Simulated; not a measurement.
# The substitutional impurity Li_Al in Al2O3 (R-3c) at charge 0

Aim: the structure, spin and electronic states of Li_Al in Al2O3 (R-3c) with charge 0. The model is a cell of 80 host atoms with 1 Al taken out and 1 Li put in.

Calculated with an electronic-structure code; plane-wave PAW DFT, PBEsol; relaxation and single points of a defect supercell.

### 1. The starting structure

The cell holds 80 atoms: 31 Al, 1 Li and 48 O. Cell: a = 10.278 Å, b = 10.278 Å, c = 10.278 Å, α = 55.3°, β = 55.3°, γ = 55.3°. It derives from Al2O3 (space group R-3c). Nearest the centre at fractional (0.426, 0.426, 0.426): Li2 at 0.00 Å, O49 at 1.86 Å, O20 at 1.86 Å, O26 at 1.86 Å, O47 at 1.97 Å, O25 at 1.97 Å, O18 at 1.97 Å, Al1 at 2.66 Å.

Structure file:

```xyz
80
Lattice="4.7733 2.7559 8.6752 -4.7733 2.7559 8.6752 0.0000 -5.5117 8.6752" Properties=species:S:1:pos:R:3 pbc="T T T"
Al    0.0000    0.0000    8.4317
Li    0.0000    0.0000   11.0876
Al    0.0000    0.0000    1.9253
Al    0.0000    0.0000    4.5811
O     0.9268   -1.3779    5.4220
O     1.6567    0.1137    7.5908
O    -1.6567   -0.1137    5.4220
O     0.7299    1.4916    5.4220
O    -0.7299   -1.4916    7.5908
O    -0.9268    1.3779    7.5908
Al    0.0000   -2.7559   12.7694
Al    0.0000   -2.7559   15.4252
Al    0.0000   -2.7559    6.2629
Al    0.0000   -2.7559    8.9188
O     0.9268   -4.1338    9.7597
O     1.6567   -2.6422   11.9285
O    -1.6567   -2.8696    9.7597
O     0.7299   -1.2642    9.7597
O    -0.7299   -4.2475   11.9285
O    -0.9268   -1.3779   11.9285
Al   -2.3867    1.3779   12.7694
Al   -2.3867    1.3779   15.4252
Al   -2.3867    1.3779    6.2629
Al   -2.3867    1.3779    8.9188
O    -1.4598    0.0000    9.7597
O    -0.7299    1.4916   11.9285
O    -4.0434    1.2642    9.7597
O    -1.6567    2.8696    9.7597
O    -3.1166   -0.1137   11.9285
O    -3.3135    2.7559   11.9285
Al   -2.3867   -1.3779   17.1070
Al   -2.3867   -1.3779   19.7628
Al   -2.3867   -1.3779   10.6005
Al   -2.3867   -1.3779   13.2564
O    -1.4598   -2.7559   14.0973
O    -0.7299   -1.2642   16.2661
O    -4.0434   -1.4916   14.0973
O    -1.6567    0.1137   14.0973
O    -3.1166   -2.8696   16.2661
O    -3.3135    0.0000   16.2661
Al    2.3867    1.3779   12.7694
Al    2.3867    1.3779   15.4252
Al    2.3867    1.3779    6.2629
Al    2.3867    1.3779    8.9188
O     3.3135    0.0000    9.7597
O     4.0434    1.4916   11.9285
O     0.7299    1.2642    9.7597
O     3.1166    2.8696    9.7597
O     1.6567   -0.1137   11.9285
O     1.4598    2.7559   11.9285
Al    2.3867   -1.3779   17.1070
Al    2.3867   -1.3779   19.7628
Al    2.3867   -1.3779   10.6005
Al    2.3867   -1.3779   13.2564
O     3.3135   -2.7559   14.0973
O     4.0434   -1.2642   16.2661
O     0.7299   -1.4916   14.0973
O     3.1166    0.1137   14.0973
O     1.6567   -2.8696   16.2661
O     1.4598    0.0000   16.2661
Al    0.0000    2.7559   17.1070
Al    0.0000    2.7559   19.7628
Al    0.0000    2.7559   10.6005
Al    0.0000    2.7559   13.2564
O     0.9268    1.3779   14.0973
O     1.6567    2.8696   16.2661
O    -1.6567    2.6422   14.0973
O     0.7299    4.2475   14.0973
O    -0.7299    1.2642   16.2661
O    -0.9268    4.1338   16.2661
Al    0.0000    0.0000   21.4446
Al    0.0000    0.0000   24.1004
Al    0.0000    0.0000   14.9382
Al    0.0000    0.0000   17.5940
O     0.9268   -1.3779   18.4349
O     1.6567    0.1137   20.6037
O    -1.6567   -0.1137   18.4349
O     0.7299    1.4916   18.4349
O    -0.7299   -1.4916   20.6037
O    -0.9268    1.3779   20.6037
```

Screening for the image-charge correction: ε∞ = (3.29, 3.29, 3.26), ε0 = (9.66, 9.66, 11.75), from a response run on this crystal (DFPT, PBEsol) at that run's own cell.

The cell's shortest repeat is 9.5 Å.

The run is spin-polarised, with the moment locked to 2 μB.

### 2. Geometry, PBEsol

Each atom starts 0.05 Å or so off its site in a random direction: a symmetric start keeps its symmetry, and would miss off-centre moves and Jahn–Teller distortions. Forces are taken at one point at (¼, ¼, ¼). The moment is locked at 2 μB to get this spin state; other moments, where tried, are runs of their own.

Input file q0_M2.relax/input.yaml:

```yaml
crystal:
  lattice:
    - [2.38665266, 1.37793456, 4.33762254]
    - [-2.38665266, 1.37793456, 4.33762254]
    - [0.0, -2.75586912, 4.33762254]
  atoms:
    - { symbol: Al, position: [0.6479532, 0.6479532, 0.6479532] }
    - { symbol: Al, position: [0.8520468, 0.8520468, 0.8520468] }
    - { symbol: Al, position: [0.1479532, 0.1479532, 0.1479532] }
    - { symbol: Al, position: [0.3520468, 0.3520468, 0.3520468] }
    - { symbol: O, position: [0.44416831, 0.05583169, 0.75] }
    - { symbol: O, position: [0.94416831, 0.25, 0.55583169] }
    - { symbol: O, position: [0.05583169, 0.75, 0.44416831] }
    - { symbol: O, position: [0.75, 0.44416831, 0.05583169] }
    - { symbol: O, position: [0.25, 0.55583169, 0.94416831] }
    - { symbol: O, position: [0.55583169, 0.94416831, 0.25] }
  supercell: [2, 2, 2]
  defects: [{ substitution: { at: 1, symbol: Li } }]
basis:
  ecutwfc: 420
  xc_grid: 2
hamiltonian:
  xc: pbesol
  pseudopotentials: { kind: paw, paw: { folder: soft_1 }, xc_functional: pbe }
kpoints:
  mp_grid: { grid: [1, 1, 1], shift: [0.25, 0.25, 0.25] }
magnetization:
  spin_polarized: true
  initial_magnetization: 2
  spin_locking: { lock_magnetization: hard }
scf:
  occupations: { method: fixed }
  max_iter: 60
output:
  forces: true
  charged_corrections: { epsilon: [3.29, 3.29, 3.26], static_epsilon: [9.66, 9.66, 11.75] }
relax:
  f_tol: 0.02
  max_steps: 80
  random_displacement: { amplitude: 0.05, seed: 9412 }
checkpoint:
  write: "../q0_M2.relax.run"
  compress: false
  write_wavefunctions: true
  write_every: 100000
```

The run is started by

```bash
$ dft run input.yaml --threads 4 --pin off --max-ram 7536MiB --backend cpu --events-out ev --progress --plain --runs-dir out
```

Numbers of over 12 decimals in the logs are rounded to 6 here.

What it wrote:

```text
[... repeated set-up lines and file paths are left out, and long positions are rounded to six places ...]
Engine: dft, aarch64-unknown-linux-gnu
Pseudopotentials: kind: paw
Pseudopotential: Al, paw, valence charge 3, recommended cutoff 420 eV (normal), soft_1/Al.paw
Pseudopotential: Li, paw, valence charge 3, recommended cutoff 420 eV (normal), soft_1/Li.paw
Pseudopotential: O, paw, valence charge 6, recommended cutoff 420 eV (normal), soft_1/O.paw
Functional definition: PBEsol
  exchange = pbesol_x
  correlation = pbesol_c
Crystal: 80 atoms, lattice volume = 684.717 Å³
Basis set: ecut = 420 eV, 13355 PW (Γ), exchange–correlation on 144×144×144 points (8 copies of the dense FFT grid, shifted against one another)
Bands: 273, of which v1, the nominal top of the filled ones, is band 192 counted from 1 (191 counted from 0)
Symmetry: 1 space group operations
k-points: 1
Non-local potential: Al, projectors of the file, l = 0: 2, l = 1: 2, l = 2: 1
Non-local potential: Li, projectors of the file, l = 0: 3, l = 1: 2, l = 2: 1
Non-local potential: O, projectors of the file, l = 0: 2, l = 1: 2, l = 2: 1
PAW form: soft (Blöchl's): semilocal exchange-correlation on the pseudo side does not see the compensation charge
PAW frozen core: Al, regenerated for the run's functional, and the local potential with it (the file was generated under x = pbe(κ = 0.804, μ = 0.219515), c = pbe(β = 0.066725))
PAW frozen core: O, regenerated for the run's functional, and the local potential with it (the file was generated under x = pbe(κ = 0.804, μ = 0.219515), c = pbe(β = 0.066725))
PAW one-centre angular grid: Al, 110 points (default); XC on 64 Gauss nodes
PAW one-centre angular grid: Li, 110 points (default); XC on 64 Gauss nodes
PAW one-centre angular grid: O, 110 points (default); XC on 64 Gauss nodes
Initial density: superposition of atomic densities (chi_scale 0.1, normalization cell, long waves kept (reshape's long-wave potential 0.04 eV rms))
Starting moments: Σ|m| = 2 μB on 80 of 80 sites
Initial wavefunctions: pseudopotential atomic-orbital guess
Functional: x = pbesol(κ = 0.804, μ = 0.123457), c = pbesol(β = 0.046)
SCF iter   1: F=—  HF=-43525.183963 eV  |F-HF|=—  |Δ(HF+E_count)|=         —  Δρ=5.93e-2 (↑5.93e-2 ↓5.71e-2)  dr2=9.03e1  dr2_m=2.37e-1  M=2.000 μB ∫|m|=2.007 μB  β_m=0.30  ethr=3.10e-3  ⟨swp⟩=5.0  Hψ=1752  notcnv=0  defer=156
preconditioner: auto → Resta (q_TF=auto, 2.478 Å⁻¹)  ε∞=3.3  [insulator: Δε(μ)=0.036 eV  Ē_g=18.140 eV  n_scr=174 (ndim 8)  ℏωp=27.7 eV  f_vac=0.000  ε∞_Penn≈3.3]
spin=Collinear: Resta preconditioning applied to the charge; magnetization (m = ρ↑ − ρ↓) channel mixes plain (no charge-response kernel on spin).
SCF iter   2: F=—  HF=-43506.201988 eV  |F-HF|=—  |Δ(HF+E_count)|=    1.90e1  Δρ=3.12e-2 (↑2.92e-2 ↓3.12e-2)  dr2=2.41e1  dr2_m=3.85e-1  M=2.000 μB ∫|m|=2.041 μB  β_m=0.43  ethr=3.10e-3  ⟨swp⟩=2.0  Hψ=914  notcnv=0  defer=158
SCF iter   3: F=—  HF=-43501.989774 eV  |F-HF|=—  |Δ(HF+E_count)|=    4.21e0  Δρ=3.59e-2 (↑1.48e-2 ↓3.59e-2)  dr2=1.70e1  dr2_m=1.31e0  M=2.000 μB ∫|m|=2.246 μB  β_m=0.38  ethr=3.10e-3  ⟨swp⟩=3.0  Hψ=778  notcnv=0  defer=158
SCF iter   4: F=—  HF=-43500.303835 eV  |F-HF|=—  |Δ(HF+E_count)|=    1.69e0  Δρ=2.06e-2 (↑1.09e-2 ↓2.06e-2)  dr2=4.92e0  dr2_m=4.26e-1  M=2.000 μB ∫|m|=2.118 μB  β_m=0.44  ethr=3.10e-3  ⟨swp⟩=2.0  Hψ=571  notcnv=0  defer=157
SCF iter   5: F=—  HF=-43500.177555 eV  |F-HF|=—  |Δ(HF+E_count)|=   1.26e-1  Δρ=2.23e-2 (↑7.18e-3 ↓2.23e-2)  dr2=6.30e0  dr2_m=5.63e-1  M=2.000 μB ∫|m|=2.149 μB  β_m=0.37  ethr=1.28e-3  ⟨swp⟩=2.5  Hψ=770  notcnv=0  defer=158
SCF iter   6: F=—  HF=-43499.960755 eV  |F-HF|=—  |Δ(HF+E_count)|=   2.17e-1  Δρ=1.57e-2 (↑2.76e-3 ↓1.57e-2)  dr2=2.25e0  dr2_m=3.35e-1  M=2.000 μB ∫|m|=2.164 μB  β_m=0.29  ethr=1.28e-3  ⟨swp⟩=2.0  Hψ=557  notcnv=0  defer=158
SCF iter   7: F=—  HF=-43499.806292 eV  |F-HF|=—  |Δ(HF+E_count)|=   1.54e-1  Δρ=9.14e-3 (↑1.67e-3 ↓9.14e-3)  dr2=7.51e-1  dr2_m=1.26e-1  M=2.000 μB ∫|m|=2.141 μB  β_m=0.42  ethr=5.87e-4  ⟨swp⟩=1.5  Hψ=394  notcnv=0  defer=158
SCF iter   8: F=—  HF=-43499.780708 eV  |F-HF|=—  |Δ(HF+E_count)|=   2.56e-2  Δρ=1.07e-2 (↑1.41e-3 ↓1.07e-2)  dr2=1.05e0  dr2_m=1.76e-1  M=2.000 μB ∫|m|=2.143 μB  β_m=0.40  ethr=1.96e-4  ⟨swp⟩=2.0  Hψ=408  notcnv=0  defer=158
SCF iter   9: F=—  HF=-43499.789978 eV  |F-HF|=—  |Δ(HF+E_count)|=   9.27e-3  Δρ=8.35e-3 (↑1.24e-3 ↓8.35e-3)  dr2=5.40e-1  dr2_m=9.58e-2  M=2.000 μB ∫|m|=2.141 μB  β_m=0.31  ethr=1.96e-4  ⟨swp⟩=2.0  Hψ=565  notcnv=0  defer=157
SCF iter  10: F=—  HF=-43499.767446 eV  |F-HF|=—  |Δ(HF+E_count)|=   2.25e-2  Δρ=5.50e-3 (↑8.67e-4 ↓5.50e-3)  dr2=2.76e-1  dr2_m=4.13e-2  M=2.000 μB ∫|m|=2.137 μB  β_m=0.41  ethr=1.41e-4  ⟨swp⟩=1.5  Hψ=394  notcnv=0  defer=155
SCF iter  11: F=—  HF=-43499.777550 eV  |F-HF|=—  |Δ(HF+E_count)|=   1.01e-2  Δρ=7.96e-3 (↑4.63e-4 ↓7.96e-3)  dr2=6.35e-1  dr2_m=9.72e-2  M=2.000 μB ∫|m|=2.146 μB  β_m=0.35  ethr=7.20e-5  ⟨swp⟩=2.0  Hψ=544  notcnv=0  defer=158  recentre
SCF iter  12: F=—  HF=-43499.768230 eV  |F-HF|=—  |Δ(HF+E_count)|=   9.32e-3  Δρ=4.59e-3 (↑4.73e-4 ↓4.59e-3)  dr2=2.17e-1  dr2_m=3.13e-2  M=2.000 μB ∫|m|=2.140 μB  β_m=0.26  ethr=7.20e-5  ⟨swp⟩=2.0  Hψ=395  notcnv=0  defer=157
SCF iter  13: F=—  HF=-43499.764052 eV  |F-HF|=—  |Δ(HF+E_count)|=   4.18e-3  Δρ=2.30e-3 (↑2.17e-4 ↓2.30e-3)  dr2=5.02e-2  dr2_m=8.19e-3  M=2.000 μB ∫|m|=2.139 μB  β_m=0.42  ethr=5.65e-5  ⟨swp⟩=1.5  Hψ=393  notcnv=0  defer=155
SCF iter  14: F=—  HF=-43499.763008 eV  |F-HF|=—  |Δ(HF+E_count)|=   1.04e-3  Δρ=1.19e-3 (↑1.32e-4 ↓1.19e-3)  dr2=1.17e-2  dr2_m=2.25e-3  M=2.000 μB ∫|m|=2.141 μB  β_m=0.43  ethr=1.31e-5  ⟨swp⟩=2.0  Hψ=541  notcnv=0  defer=158
SCF iter  15: F=—  HF=-43499.762997 eV  |F-HF|=—  |Δ(HF+E_count)|=   1.15e-5  Δρ=1.02e-3 (↑8.63e-5 ↓1.02e-3)  dr2=9.41e-3  dr2_m=1.58e-3  M=2.000 μB ∫|m|=2.142 μB  β_m=0.37  ethr=3.05e-6  ⟨swp⟩=1.0  Hψ=392  notcnv=0  defer=156
SCF iter  16: F=—  HF=-43499.763147 eV  |F-HF|=—  |Δ(HF+E_count)|=   1.50e-4  Δρ=3.30e-4 (↑5.44e-5 ↓3.30e-4)  dr2=8.64e-4  dr2_m=1.69e-4  M=2.000 μB ∫|m|=2.142 μB  β_m=0.36  ethr=2.45e-6  ⟨swp⟩=1.0  Hψ=546  notcnv=0  defer=156
SCF iter  17: F=—  HF=-43499.763140 eV  |F-HF|=—  |Δ(HF+E_count)|=   6.28e-6  Δρ=2.49e-4 (↑4.27e-5 ↓2.49e-4)  dr2=5.61e-4  dr2_m=8.45e-5  M=2.000 μB ∫|m|=2.141 μB  β_m=0.30  ethr=2.25e-7  ⟨swp⟩=2.0  Hψ=541  notcnv=0  defer=156
SCF iter  18: F=—  HF=-43499.763122 eV  |F-HF|=—  |Δ(HF+E_count)|=   1.87e-5  Δρ=1.82e-4 (↑2.46e-5 ↓1.82e-4)  dr2=2.70e-4  dr2_m=5.29e-5  M=2.000 μB ∫|m|=2.141 μB  β_m=0.28  ethr=1.46e-7  ⟨swp⟩=1.0  Hψ=392  notcnv=0  defer=156
[...]
relax step   7: F+E_penalty+E_count = -43502.10173421 eV  Δ(F+E_penalty+E_count) = -1.848e-2 eV  max|allowed force component| = 5.120e-2 eV/Å  Δτ_max = 0.0128 Å  (14 SCF iters, accepted)
SCF iter   1: F=—  HF=-43502.103206 eV  |F-HF|=—  |Δ(HF+E_count)|=         —  Δρ=1.28e-3 (↑1.43e-4 ↓1.28e-3)  dr2=1.64e-2  dr2_m=2.60e-3  M=2.000 μB ∫|m|=2.152 μB  β_m=0.30  ethr=4.42e-6  ⟨swp⟩=4.0  Hψ=938  notcnv=0  defer=158
SCF iter   2: F=—  HF=-43502.106042 eV  |F-HF|=—  |Δ(HF+E_count)|=   2.84e-3  Δρ=3.08e-3 (↑2.78e-4 ↓3.08e-3)  dr2=1.17e-1  dr2_m=1.30e-2  M=2.000 μB ∫|m|=2.152 μB  β_m=0.19  ethr=4.26e-6  ⟨swp⟩=2.0  Hψ=574  notcnv=0  defer=157  recentre
SCF iter   3: F=—  HF=-43502.102568 eV  |F-HF|=—  |Δ(HF+E_count)|=   3.47e-3  Δρ=3.54e-4 (↑1.25e-4 ↓3.54e-4)  dr2=1.00e-3  dr2_m=2.51e-4  M=2.000 μB ∫|m|=2.151 μB  β_m=0.29  ethr=4.26e-6  ⟨swp⟩=2.0  Hψ=402  notcnv=0  defer=154
SCF iter   4: F=—  HF=-43502.102506 eV  |F-HF|=—  |Δ(HF+E_count)|=   6.26e-5  Δρ=1.73e-4 (↑6.89e-5 ↓1.73e-4)  dr2=2.62e-4  dr2_m=5.49e-5  M=2.000 μB ∫|m|=2.151 μB  β_m=0.28  ethr=2.60e-7  ⟨swp⟩=1.5  Hψ=405  notcnv=0  defer=154
SCF iter   5: F=—  HF=-43502.102486 eV  |F-HF|=—  |Δ(HF+E_count)|=   1.95e-5  Δρ=8.80e-5 (↑2.79e-5 ↓8.80e-5)  dr2=8.46e-5  dr2_m=9.50e-6  M=2.000 μB ∫|m|=2.151 μB  β_m=0.24  ethr=6.83e-8  ⟨swp⟩=3.0  Hψ=638  notcnv=0  defer=154
SCF iter   6: F=—  HF=-43502.102956 eV  |F-HF|=—  |Δ(HF+E_count)|=   4.70e-4  Δρ=2.53e-5 (↑1.94e-5 ↓2.53e-5)  dr2=8.02e-6  dr2_m=4.16e-7  M=2.000 μB ∫|m|=2.151 μB  β_m=0.30  ethr=2.20e-8  ⟨swp⟩=1.0  Hψ=392  notcnv=0  defer=154
SCF iter   7: F=—  HF=-43502.102956 eV  |F-HF|=—  |Δ(HF+E_count)|=   4.65e-7  Δρ=1.51e-5 (↑9.30e-6 ↓1.51e-5)  dr2=3.26e-6  dr2_m=4.23e-7  M=2.000 μB ∫|m|=2.151 μB  β_m=0.40  ethr=2.09e-9  ⟨swp⟩=2.5  Hψ=716  notcnv=0  defer=154
SCF iter   8: F=—  HF=-43502.102956 eV  |F-HF|=—  |Δ(HF+E_count)|=   3.17e-8  Δρ=7.77e-6 (↑5.12e-6 ↓7.77e-6)  dr2=7.27e-7  dr2_m=5.13e-8  M=2.000 μB ∫|m|=2.151 μB  β_m=0.38  ethr=8.48e-10  ⟨swp⟩=2.0  Hψ=539  notcnv=0  defer=154
SCF iter   9: F=—  HF=-43502.102956 eV  |F-HF|=—  |Δ(HF+E_count)|=   2.02e-8  Δρ=6.77e-6 (↑1.61e-6 ↓6.77e-6)  dr2=4.11e-7  dr2_m=6.94e-8  M=2.000 μB ∫|m|=2.151 μB  β_m=0.33  ethr=1.89e-10  ⟨swp⟩=2.5  Hψ=720  notcnv=0  defer=154
iter 10 did not close the SCF: its close was put off for a magnetic moment that had not settled (scf_convergence_deferred on its scf_iter line)
SCF iter  10: F=-43502.102956 eV  HF=-43502.102956 eV  |F-HF|=6.46e-8  |Δ(HF+E_count)|=   9.18e-9  Δρ=3.35e-6 (↑9.69e-7 ↓3.35e-6)  dr2=9.87e-8  dr2_m=1.88e-8  M=2.000 μB ∫|m|=2.151 μB  β_m=0.32  ethr=2.60e-11  ⟨swp⟩=2.0  Hψ=1247  notcnv=0
iter 11 did not close the SCF: its close was put off for a magnetic moment that had not settled (scf_convergence_deferred on its scf_iter line)
SCF iter  11: F=-43502.102956 eV  HF=-43502.102956 eV  |F-HF|=2.84e-9  |Δ(HF+E_count)|=  3.06e-10  Δρ=1.11e-6 (↑7.56e-7 ↓1.11e-6)  dr2=1.37e-8  dr2_m=1.76e-9  M=2.000 μB ∫|m|=2.151 μB  β_m=0.44  ethr=2.57e-11  ⟨swp⟩=2.0  Hψ=956  notcnv=0
iter 12 did not close the SCF: its close was put off for a magnetic moment that had not settled (scf_convergence_deferred on its scf_iter line)
SCF iter  12: F=-43502.102956 eV  HF=-43502.102956 eV  |F-HF|=1.11e-8  |Δ(HF+E_count)|=   2.67e-9  Δρ=1.16e-6 (↑3.96e-7 ↓1.16e-6)  dr2=1.53e-8  dr2_m=1.65e-9  M=2.000 μB ∫|m|=2.151 μB  β_m=0.38  ethr=3.57e-12  ⟨swp⟩=1.0  Hψ=1237  notcnv=0
SCF iter  13: F=-43502.102956 eV  HF=-43502.102956 eV  |F-HF|=3.30e-9  |Δ(HF+E_count)|=  2.11e-10  Δρ=5.24e-7 (↑2.63e-7 ↓5.24e-7)  dr2=4.57e-9  dr2_m=3.48e-10  M=2.000 μB ∫|m|=2.151 μB  ethr=3.57e-12  ⟨swp⟩=1.0  Hψ=1104  notcnv=0
SCF 8 converged in 13 iterations: F = -43502.102956 eV  dr2 = 4.57e-9
relax step   8: F+E_penalty+E_count = -43502.10295590 eV  Δ(F+E_penalty+E_count) = -1.222e-3 eV  max|allowed force component| = 1.584e-2 eV/Å  Δτ_max = 0.0041 Å  (13 SCF iters, accepted)
NSCF: frozen V_eff on 1 k-points
the band table was solved once a step of the walk had ended and its energy, with any forces and stress, was formed, with the checks that follow a solve (2838 applications of the Hamiltonian). They found nothing against the state; [...]
SCF converged after 13 iterations
Stability checked in part: among states of this total moment the steps that led to this state did not find it unstable. No probe was made; neither looks for a lower state of another moment (fixed_total_moment; see scf.lower_state_search)
Magnetization: 2.0000 μB (193.0000 up, 191.0000 down)
Absolute magnetization: 2.1513 μB (∫|ρ↑−ρ↓|, with the PAW one-centre terms)
Spin contamination: 0.0021 ħ² per cell (⟨S²⟩ above its minimum at these occupations)
Per-site moments (μB) at R_I (Å): [(-0.000863308, 0.783880), (0.00250095, 0.809035), (-0.000278731, 0.766858), [... 77 left out ...]
Free energy (F): -43502.102956 eV
Harris-Foulkes:  -43502.102956 eV  (|F-HF|=3.30e-9)
Internal energy: -43502.102956 eV  (E = F + TS)
E sigma→0 (E₀):  -43502.102956 eV
Fermi energy:    7.396022 (↑ 7.292868, ↓ 7.396022) eV
--- Per-component energies (eV) ---
  E_band       = 315.793049
  E_kinetic    = 9074.750504
  E_local      = -15805.704539  (includes V_loc(G=0)·N_el)
  E_nonlocal   = 2801.092751
  E_hartree    = 5936.184065
  E_xc         = -4646.824937
  E_vxc        = -5390.218631  (∫ρ·V_xc dr)
  E_paw        = -21743.256871  (= ΣΔE_a)
  E_vpaw       = -2236.533490  (= ΣTr[D̂ρ^β])
  E_aug_tail   = 0.038215  (compensation charges beyond the density's cutoff)
  E_ewald      = -19120.669275
  E_core_change = 2.287131  (= ΣΔE_core)
  E_smearing   = -0.000000  (= −TS)
  E_closure    = -0.000000  (closes the sum)
  Σ components = -43502.102956   (vs F -43502.102956, Δ=0.00e0)
--- Forces (eV/Å), atoms counted from 1 ---
  atom   1  Al    -0.00065774    -0.00406373    -0.00702893
  atom   2  Li     0.00157372     0.00223264     0.00012730
  [... 15 atoms left out ...]
  atom  18  O     -0.01116912    -0.00040880    -0.00508436
  [... 1 atom left out ...]
  atom  20  O      0.00022297    -0.00233173     0.00409035
  [... 4 atoms left out ...]
  atom  25  O      0.00205338     0.00530893    -0.00208754
  atom  26  O     -0.00077143     0.00510426    -0.00014903
  [... 20 atoms left out ...]
  atom  47  O      0.00580953    -0.01067658    -0.00417318
  [... 1 atom left out ...]
  atom  49  O      0.00559672     0.00080534     0.00378758
  [... 3 atoms left out ...]
  atom  53  Al    -0.00355403    -0.00357127    -0.01583622
  [... 9 atoms left out ...]
  atom  63  Al     0.00617678    -0.00700634    -0.01371186
  [... 17 atoms left out ...]
  max |Σ_I F_I| component: 1.20e-6 eV/Å
--- Band table (eV) ---
  k-point 0 ↑: bands = ["-33.8014", "-11.7488", "-11.2337", "-10.8045", [... 265 left out ...] "20.4754", "20.4787", "20.5502", "20.5721"]
  k-point 0 ↓: bands = ["-33.8046", "-11.7114", "-11.1923", "-10.7756", [... 265 left out ...] "20.4899", "20.4971", "20.5626", "20.5845"]
--- Relaxed structure (8 steps of the walk, 6 accepted, 0 SCFs on fresh bases) ---
  F+E_penalty+E_count = -43502.10295590 eV   max|allowed force component| = 1.584e-2 eV/Å
  atoms:
    - { symbol: Al, position: [0.327188, 0.327890, 0.326350] }
    - { symbol: Li, position: [0.428171, 0.428961, 0.427513] }
    [... 15 atoms left out ...]
    - { symbol: O, position: [0.372672, 0.213416, 0.529598] }
    [... 1 atom left out ...]
    - { symbol: O, position: [0.265103, 0.475896, 0.637372] }
    [... 4 atoms left out ...]
    - { symbol: O, position: [0.212777, 0.531062, 0.371859] }
    - { symbol: O, position: [0.475197, 0.638780, 0.264452] }
    [... 20 atoms left out ...]
    - { symbol: O, position: [0.530417, 0.373390, 0.211855] }
    [... 1 atom left out ...]
    - { symbol: O, position: [0.638078, 0.265906, 0.474372] }
    [... 3 atoms left out ...]
    - { symbol: Al, position: [0.569514, 0.081498, 0.571136] }
    [... 9 atoms left out ...]
    - { symbol: Al, position: [0.571941, 0.570264, 0.079953] }
    [... 17 atoms left out ...]
```

Elapsed: 3.8 min, on 4 threads of Arm Neoverse V1, shared host; peak memory 2.3 GiB.

(Continued in part 2 of 2.)

[Logs are printed without paths, hosts, clocks, repeated set-up lines and the standing remarks that a program may print on its own settings, such as how far it seeks lower states.]

[Hosts, paths, dates, database ids (printed as entryN), source tags and the programs' standing remarks are cut or masked in the printed files.]

[A defect's name tells the site on which it was built; relaxed atoms can leave that site.]

[For some hosts the program warned that the k-mesh of the response run may be too coarse for force constants and the static dielectric constant; such warnings are not shown here.]
